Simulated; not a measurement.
# Li2O (Fm-3m): V_O-Pb_Li, q = +3, part 2 of 2

Aim: the structure, spin and electronic states of V_O-Pb_Li in Li2O (Fm-3m) with charge +3. The model is a cell of 81 host atoms with 1 site emptied and Pb put on another atom's site.

Plane-wave PAW DFT, PBEsol; relaxation and single points of a defect supercell at fixed charge in a uniform background.

So far: The structure; Geometry, PBEsol.

## (3) Single point

Level of this step: plane-wave PAW DFT, PBEsol; single point of a charged defect supercell on the structure relaxed with PBEsol; PAW set soft_1.

The relaxed structure is kept and the sampling changed to a 2×2×2 shifted mesh. This run also reports how far each state near the gap is spread.

The sampling is now a 2×2×2 shifted mesh.

Input file qp3.point/input.yaml:

```yaml
crystal:
  checkpoint: "../qp3.relax.run"
  host: checkpoint
total_charge: 3
basis:
  ecutwfc: 420
  xc_grid: 2
hamiltonian:
  xc: pbesol
  pseudopotentials: { kind: paw, paw: { folder: soft_1 }, xc_functional: pbe }
kpoints:
  mp_grid: { grid: [2, 2, 2], shift: [0.5, 0.5, 0.5] }
scf:
  occupations: { method: fermi_dirac, width: 0.01 }
  max_iter: 60
output:
  forces: true
  eigenvalues: true
  charged_corrections:
    epsilon: 2.94
    static_epsilon: 7.44
    defect_position: [0.625, 0.291667, 0.625]
  eigenstates: { localisation: true }
  populations: true
checkpoint:
  read: "../qp3.relax.run"
  write: "../qp3.point.run"
  compress: false
  write_wavefunctions: false
  write_every: 100000
```

Launch:

```bash
dft run input.yaml --threads 4 --pin off --max-ram 7536MiB --backend cpu --events-out ev --progress --plain --runs-dir out
```

Numbers of over 12 decimals in the logs are rounded to 6 here.

The program printed:

```text
[...]
crystal.checkpoint: the structure is that of <dir>, a `relax` run, at its step 7: its result, under pbesol at a charge of 3 e; 80 atoms read, 0 with a starting moment; crystal.structure_sha256 for this input is
[...]
Crystal: 80 atoms, lattice volume = 647.690 Å³
Basis set: ecut = 420 eV, 12627 PW (Γ), exchange–correlation on 144×144×144 points (8 copies of the dense FFT grid, shifted against one another)
Bands: 243, of which v1, the nominal top of the filled ones, is band 163 counted from 1 (162 counted from 0)
Symmetry: 1 space group operations
[...]
k-points: 4 of 8 (time reversal used)
[...]
SCF iter   6: F=-37190.705885 eV  HF=-37190.705885 eV  |F-HF|=8.40e-9  |Δ(HF+E_count)|=   6.03e-8  Δρ=1.54e-6  dr2=2.21e-8  ethr=3.07e-11  ⟨swp⟩=21.8  Hψ=7287  notcnv=0
SCF 1 converged in 6 iterations: F = -37190.705885 eV  dr2 = 2.21e-8
[...]
SCF converged after 6 iterations
Free energy (F): -37190.705885 eV
[...]
Internal energy: -37190.705885 eV  (E = F + TS)
E sigma→0 (E₀):  -37190.705885 eV
Fermi energy:    5.143468 eV
[...]
--- Forces (eV/Å), atoms counted from 1 ---
  atom   1  Li     0.00548405    -0.02633748     0.00552658
  atom   2  Li    -0.01089909    -0.00826282    -0.01044017
  [... 28 atoms left out ...]
  atom  31  Pb    -0.04435188    -0.04432655    -0.04400144
  [... 2 atoms left out ...]
  atom  34  Li    -0.00293974    -0.00325656     0.00816035
  [... 5 atoms left out ...]
  atom  40  Li    -0.00336504     0.00809793    -0.00320433
  [... 3 atoms left out ...]
  atom  44  Li     0.00193624    -0.00802889    -0.00752539
  atom  45  O      0.02762755     0.00046663     0.00058182
  [... 12 atoms left out ...]
  atom  58  Li     0.00795023    -0.00329151    -0.00327851
  [... 3 atoms left out ...]
  atom  62  Li    -0.00756327     0.00216279    -0.00776072
  atom  63  O      0.00012546     0.02840149     0.00027671
  [... 4 atoms left out ...]
  atom  68  Li    -0.00766396    -0.00756860     0.00216213
  atom  69  O      0.00048326     0.00019231     0.02805696
  [... 11 atoms left out ...]
  max |Σ_I F_I| component: 2.15e-5 eV/Å
--- Charged-cell corrections in eV (Makov–Payne, q = +3.000 e, ε = 2.940 of the electrons, 7.440 with the ions) ---
[...]
E_corr1          = +7.357567  (monopole, q²α_M/2εL)
  F Makov-Payne    = n/a  (the rows are of the electrons' constant alone; dft place-levels tells what screens the charge)
[...]
--- Band table (eV) ---
[...]
[... further k-points left out ...]
--- Löwdin populations: 80 sites ---
  site symbol       q [e]
     0     Li      2.2761
     1     Li      2.2754
  [... 28 atoms left out ...]
    30     Pb     13.3691
  [... 2 atoms left out ...]
    33     Li      2.2712
  [... 5 atoms left out ...]
    39     Li      2.2712
  [... 3 atoms left out ...]
    43     Li      2.2675
    44      O      7.0465
  [... 12 atoms left out ...]
    57     Li      2.2712
  [... 3 atoms left out ...]
    61     Li      2.2675
    62      O      7.0465
  [... 4 atoms left out ...]
    67     Li      2.2675
    68      O      7.0465
  [... 11 atoms left out ...]
  spilling = 0.012267 (of n_electrons = 326.000000)
```

Elapsed: 51 s, on 4 threads of Arm Neoverse V2, shared host; peak memory 3.1 GiB; 3.2 min of CPU time.

In the SCF lines HF is the Harris–Foulkes energy and dr2 the Hartree energy of the density residual, in eV; the loop may stop once dr2 is under the threshold and the program's other checks hold. Hψ counts applications of the Hamiltonian.

Under PBEsol at a 2×2×2 shifted mesh the largest force component on this structure is 0.04 eV/Å.

From eigenstates.tsv, first k-point; energies on the run's zero. The participation number counts the atoms that a state is spread over, of 80; bands count from 0.

```csv
spin,band,energy (eV),occupation,participation,largest share on,share
both,157,3.082,2.00,24.4,O33,0.09
both,158,3.166,2.00,28.8,O21,0.07
both,159,3.167,2.00,28.8,O21,0.07
both,160,3.221,2.00,25.0,O33,0.11
both,161,3.361,2.00,23.3,O60,0.08
both,162,3.361,2.00,23.3,O36,0.08
both,163,6.919,0.00,13.4,Pb31,0.19
both,164,7.268,0.00,9.6,Pb31,0.27
both,165,7.268,0.00,9.6,Pb31,0.27
both,166,9.025,0.00,65.4,Li71,0.04
both,167,9.093,0.00,69.2,Li68,0.03
```

Under PBEsol at the first k-point of a 2×2×2 shifted mesh, the highest filled state is spread over 23 of 80 atoms, and the lowest empty one, 3.56 eV above it, is spread over 13 of 80 atoms.

Löwdin populations of the atoms near the centre, and their excess over far atoms of the same element, which can also hold differences between inequivalent host sites (the log counts sites from 0):

```
atom  distance from the centre (Å)  electrons  excess
Pb31                          0.44     13.369       -
 O63                          2.47      7.047  -0.217
 O69                          2.48      7.047  -0.217
Li62                          2.48      2.268  -0.008
 O45                          2.48      7.047  -0.217
Li68                          2.48      2.268  -0.008
Li44                          2.48      2.267  -0.008
Li58                          2.70      2.271  -0.004
```

## (4) Summary of results

```yaml
charge: +3
total_moment: none, the run has no spin polarisation
energy_gained_in_the_first_finished_relaxation_of_this_state_as_set_up: 6.74 eV, from the randomly displaced start
largest_displacement_from_the_ideal_sites: 0.61 Å
atoms_nearest_to_the_centre: Pb 0.44, O 2.47, O 2.48, Li 2.48, O 2.48, Li 2.48, Li 2.48 Å
highest_filled_state_at_the_first_k_point: spread over 23 of 80 atoms
lowest_empty_state_at_the_first_k_point: 3.56 eV above it, spread over 13 of 80 atoms
```

In words: At charge +3 the cell relaxes by 6.74 eV from its start (a figure that depends in part on that start) in its first finished relaxation; after the last one (PBEsol) atoms stand up to 0.61 Å from the ideal sites; at the first k-point the highest filled state is spread over 23 of 80 atoms and the lowest empty one lies 3.56 eV above it. The energy fell by 6.744 eV from the randomly displaced start; against the sites as typed, Li44 ends farthest off, by 0.61 Å, once the mean shift is taken out. Keep in mind: PBEsol makes the gap too small and tends to spread out bound carriers; spin–orbit coupling, which can matter with heavy atoms, is left out.

[Logs are printed without paths, hosts, clocks, repeated set-up lines and the standing remarks that a program may print on its own settings, such as how far it seeks lower states.]

[Hosts, paths, dates, database ids (printed as entryN), source tags and the programs' standing remarks are cut or masked in the printed files.]

[A defect's name tells the site on which it was built; relaxed atoms can leave that site.]

[For some hosts the program warned that the k-mesh of the response run may be too coarse for force constants and the static dielectric constant; such warnings are not shown here.]
